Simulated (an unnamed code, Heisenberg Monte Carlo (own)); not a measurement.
# From J_ij to an ordering temperature, by hand: CaCo2As2

Task: from a short table of exchange couplings for CaCo2As2, derive the molecular field and what follows from it.

Program: the unnamed code. Level of theory: PBE; plane-wave spin-polarised DFT, collinear, PAW, exchange couplings from one run's states; PAW set soft_1. Results are calculated unless marked as measured.

## Step 1: The structure

The structure is tetragonal, space group I4/mmm (No. 139). The conventional cell has a = 4.009 Å, b = 4.009 Å, c = 10.094 Å, α = 90.00°, β = 90.00°, γ = 90.00°. Nearest to Ca lie 10 As at 3.15 to 3.67 Å and 8 Co at 3.22 Å. Nearest to Co lie 4 As at 2.31 Å and 4 Co at 2.83 Å and 4 Ca at 3.22 Å. Nearest to As lie 4 Co at 2.31 Å and 5 As at 2.76 to 3.64 Å and 5 Ca at 3.15 to 3.67 Å. Farther neighbours are not listed.

## Step 2: What the run gave

Contents of input.yaml:

```yaml
crystal:
  lattice:
    - [-2.0043614094, 2.0043614094, 5.0470084001]
    - [2.0043614094, -2.0043614094, 5.0470084001]
    - [2.0043614094, 2.0043614094, -5.0470084001]
  atoms:
    - { symbol: Ca, position: [0.0, 0.0, 0.0] }
    - { symbol: Co, position: [0.75, 0.25, 0.5], spin: 0.7 }
    - { symbol: Co, position: [0.25, 0.75, 0.5], spin: 0.7 }
    - { symbol: As, position: [0.36348384, 0.36348384, 0.0] }
    - { symbol: As, position: [0.63651616, 0.63651616, 0.0] }
magnetization:
  spin_polarized: true
kpoints:
  mp_grid: { grid: [12, 12, 12] }
  band_path:
    path:
      - [0.0, 0.0, 0.0]
      - [0.0, 0.0, 0.5]
      - [0.25, 0.25, 0.25]
      - [0.0, 0.5, 0.0]
      - [0.0, 0.0, 0.0]
      - [0.5, 0.5, -0.5]
      - [0.2894297496, 0.7105702504, -0.2894297496]
    npoints: 11
hamiltonian:
  xc: pbe
  pseudopotentials: { kind: paw, paw: { folder: soft_1 } }
scf:
  occupations: { method: fermi_dirac, width: 0.05 }
  lower_state_search: "off"
output:
  write_bands: true
  eigenstates:
    nscf_kmesh: { grid: [12, 12, 12] }
    top_band: c74
    exchange_couplings: { magnetic: [{ species: Co }] }
checkpoint:
  read: ground.run
```

Run with:

```
dft run input.yaml --threads 4 --pin off --max-ram 8192MiB --backend cpu --events-out ev --progress --plain --runs-dir out
```

Numbers of over 12 decimals in the logs are rounded to 6 here.

The log of the run:

```text
[...]
k-point 0 ↑: bands = [... 33 lower, 12.3946, 12.5554, 12.5554, 12.6124, 14.2618, 14.9480, 14.9480, 16.2955, ... 5 higher]
  k-point 1 ↑: bands = [... 33 lower, 12.3128, 12.3263, 12.4885, 12.8439, 13.8507, 14.5016, 15.5512, 16.7081, ... 5 higher]
  k-point 2 ↑: bands = [... 33 lower, 12.1530, 12.1668, 12.3240, 12.9849, 13.3869, 13.9681, 16.5081, 16.9386, ... 5 higher]
  k-point 162 ↓: bands = [... 33 lower, 13.0932, 13.0932, 13.8622, 13.9091, 14.6284, 15.1468, 16.1708, 16.3574, ... 5 higher]
[key lines of the parts left out:]
SCF converged after 3 iterations
Magnetization: 1.3615 μB (37.6807 up, 36.3193 down)
Free energy (F): -21784.455823 eV
Fermi energy:    13.607869 eV
```

Run time: 30 min. Hardware: 4 threads of Intel Xeon Platinum 8488C (Sapphire Rapids), shared host; peak memory 4.8 GiB; 2 h of CPU time.

This run about the ferromagnetic state, at constrained moments, gave the couplings below. The convention is E = −Σ J_ij e_i·e_j over ordered pairs of unit vectors, so every pair counts twice and J > 0 favours parallel moments. The Co atoms that carry the moments see the same couplings, so one of them stands for all; s is +1 for neighbours whose moment is parallel in this state and −1 for opposed ones.

```tsv
distance (Å)	neighbours z	s	J (meV)
2.83	4	+1	7.33
4.01	4	+1	-0.788
5.05	2	+1	0.279
5.67	4	+1	2.36
5.79	8	+1	0.0294
6.34	8	+1	-0.216
6.45	4	+1	-0.129
6.45	4	+1	0.288
```

Shells beyond 6.45 Å are left out: from this cut on the running sum stays, over the next shells, within 2.5 % of the sum out to 11.7 Å, so closeness to the program's value is partly built in; the exercise shows the formula.

## Step 3: Mean-field temperature

Replace the neighbours of one spin by their thermal mean, ⟨e_j⟩ = s_j m ẑ. Since each pair enters the energy twice, the spin feels E = −h e_z with h = 2 J₀ m and J₀ = Σ z s J. A classical unit vector in this field has m = L(h/k_BT), and the Langevin function starts as L(x) ≈ x/3. A solution with m ≠ 0 first appears where 2 J₀/(3 k_BT) = 1.

| distance (Å) | z × s × J | term (meV) | running J₀ (meV) | 2 J₀/3k_B (K) |
| --- | --- | --- | --- | --- |
| 2.83 | 4 × (+1) × (7.33) | 29.3 | 29.3 | 227 |
| 4.01 | 4 × (+1) × (-0.788) | -3.15 | 26.2 | 202 |
| 5.05 | 2 × (+1) × (0.279) | 0.558 | 26.7 | 207 |
| 5.67 | 4 × (+1) × (2.36) | 9.44 | 36.2 | 280 |
| 5.79 | 8 × (+1) × (0.0294) | 0.235 | 36.4 | 282 |
| 6.34 | 8 × (+1) × (-0.216) | -1.73 | 34.7 | 268 |
| 6.45 | 4 × (+1) × (-0.129) | -0.516 | 34.2 | 264 |
| 6.45 | 4 × (+1) × (0.288) | 1.15 | 35.3 | 273 |

With k_B = 0.08617 meV/K: T = 2 × 35.31 / (3 × 0.08617) = 273 K. The program, summing all shells, gives 278 K.

## Step 4: Energies of other orders

The energy of a collinear order is −Σ z s J a spin, with the signs s of that order. Summed by program over every pair out to 11.7 Å, against the free energies of self-consistent runs at a smearing of 0.05 eV (meV a magnetic atom, above «ferro ++»; q in fractions of the reciprocal vectors of the smallest cell):

| typed order | from the couplings | self-consistent | largest moment (μB) |
| --- | --- | --- | --- |
| antiferro q=(1/2,1/2,1/2) +−+− | 4.23 | 3.30 | 0.64 |
| antiferro q=(0,0,1/2) +−+− | 23.8 | 34.9 | 0.51 |
| antiferro q=(0,1/2,0) +−+− | 45.0 | 47.3 | 0.37 |

## Step 5: Outcome

```json
{
  "J₀ from the table": "35.3 meV",
  "mean-field temperature by hand": "273 K",
  "mean-field temperature of the program": "278 K"
}
```

In words: The table gives J₀ = 35.3 meV and a mean-field temperature of 273 K, 1.7 % from the program's value. Summed by distance, the neighbours at 2.83 Å support the order most, with 29.3 meV. The negative terms, 3 of 8, work against the order and lower J₀ by 5.40 meV together. The couplings miss the energies of the other orders by up to 32 %; leaving out the last 1 Å of pairs moves the sums by up to 0.542 meV. Fluctuations lower the estimate: 168 K by Tyablikov, 178 K by Monte Carlo (own code), smoothed heat-capacity peak and 196 K by its susceptibility peak, against 278 K in mean field.

To bear in mind: This exercise is set only for crystals whose listed pairs give the program's mean-field value within 4 %, so that agreement is no test of the method. Temperatures are for classical spins of fixed length. Moments collapsed or turned in other starts, so a Heisenberg model is a rough guide here. The cell is a computed entry of a database, at its computed volume; whether it is the phase that this substance takes at low temperature was not checked, so the results belong to this structure alone. The program's own search for lower states was off in the run that this rests on.

[Logs and program files are shortened in this print: banners, set-up blocks, solver, clock and traceback lines can be left out without a mark of their own.]

[Logs are printed without paths, hosts, clocks, repeated set-up lines and the standing remarks that a program may print on its own settings, such as how far it seeks lower states.]

[Hosts, paths, dates, database ids (printed as entryN), source tags and the programs' standing remarks are cut or masked in the printed files.]

[Where a cell is said to come from a database of computed structures, the database is the Materials Project.]
